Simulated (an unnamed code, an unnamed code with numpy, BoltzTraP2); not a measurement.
## SiC (Moissanite 3C): |S| of holes against n = N_ionised, fitted and tested on a withheld row

System: SiC (Moissanite 3C), 1 Si and 1 C in the cell, space group F-43m. Cell as run: a = 3.082, b = 3.082, c = 3.082 Å, angles 60.0, 60.0, 60.0°, 2 atoms. From the study “SiC (Moissanite 3C): polar coupling, polarons and model mobilities”.

Method: DFT LDA, scalar-relativistic, plane waves, PAW (unnamed code). Settings shared by all rows: cutoff 420 eV. The relaxation-time mobilities include in-scattering, computed again from the inputs after a first pass without it. The continuum model cannot tell whether a carrier traps itself on a few atoms, as holes do in many halides and oxides. Two models stand side by side: the polaron model dresses the carrier and counts polar modes alone, while the relaxation-time model keeps the bare mass and adds acoustic and impurity scattering, so their mobilities need not agree. Hellwarth's formula also reads low where kT is well under the phonon energy, by about 3kT/2ħω. These are closed-form models on parabolic, isotropic bands, good for trends.

Parabolic valleys; elastic rates added, polar scattering with in-scattering (Rode's ladder).

The table, with one value held back:

```tsv
n = N_ionised (cm⁻³)	|S| of holes (μV/K)
1.000e15	?
1.000e16	1003
1.000e17	814
1.000e18	636
1.000e19	456
1.000e20	248
```

**Question.** What |S| of holes should the row at n = N_ionised = 1.000e15 cm⁻³ hold? Fit a suitable law to the other rows.

**Law.** For a non-degenerate semiconductor the Seebeck coefficient moves by (k/e) ln 10 = 198 μV/K for each decade of carriers, a straight line in log10 n. Only rows with |S| over 200 μV/K (a picked bound, near the onset of degeneracy) and past any maximum of |S| are used. In symbols, S = c0 + c1 log10 n, with |S| of holes in μV/K.

**Fit.** Least squares on 5 rows: the means are 18 for log10 n and 631.4 for the value; the sums about the means are Sxx = 10 and Sxy = -1868. So c1 = Sxy/Sxx = -186.8 and c0 = 631.4 − c1 × 18 = 3993.8.

```tsv
n = N_ionised (cm⁻³)	log10 n	computed	fit	computed − fit
1.000e16	16	1003	1005.0	-2.0
1.000e17	17	814	818.2	-4.2
1.000e18	18	636	631.4	4.6
1.000e19	19	456	444.6	11.4
1.000e20	20	248	257.8	-9.8
```

The slope is -187 μV/K a decade, 94 % of the non-degenerate 198.

**Prediction.** At n = N_ionised = 1.000e15 cm⁻³, log10 n = 15, so the law predicts 1191.8 μV/K. The computed value is 1198 μV/K, 6.2 above the prediction (0.5 % of it). The row lies beyond the fitted rows, so this is an extrapolation. The miss is about equal to the rms residual of the fit, 7.3.

Measured cost of this study's runs, whether or not they are used above (LDA, SiC, 2 atoms), all on 4 threads of Arm Neoverse V1, shared host:

| program | run | k-mesh | cutoff | dense mesh | runs | wall time |
| --- | --- | --- | --- | --- | --- | --- |
| unnamed code | SCF | 8×8×8 | 420 eV | – | 4 | 0.39 to 0.94 s each |
| unnamed code | SCF | 10×10×10 | 420 eV | – | 1 | 0.6 s |
| unnamed code | SCF, dense-mesh levels and bands, from a saved state | 10×10×10 | 420 eV | 24×24×24 | 1 | 2.5 s |
| unnamed code | SCF and states at listed k-points, from a saved state | 10×10×10 | 420 eV | – | 1 | 1.1 s |
| BoltzTraP2 | BoltzTraP2 interpolation and integration | – | – | 24×24×24 | 1 | 8.4 s |
| unnamed code | SCF and states at listed k-points | 8×8×8 | 420 eV | – | 4 | 0.51 to 0.73 s each |
| unnamed code | relaxation of atoms and states at listed k-points | 8×8×8 | 420 eV | – | 2 | 2.1 s each |
| unnamed code | DFPT phonons | 10×10×10 | 420 eV | – | 1 | 7.6 s |

[Launcher and loader lines and one remark on files are left out of these logs.]

[Logs are printed without paths, hosts, clocks, repeated set-up lines and the standing remarks that a program may print on its own settings, such as how far it seeks lower states.]

[Hosts, paths, dates, database ids (printed as entryN), source tags and the programs' standing remarks are cut or masked in the printed files.]
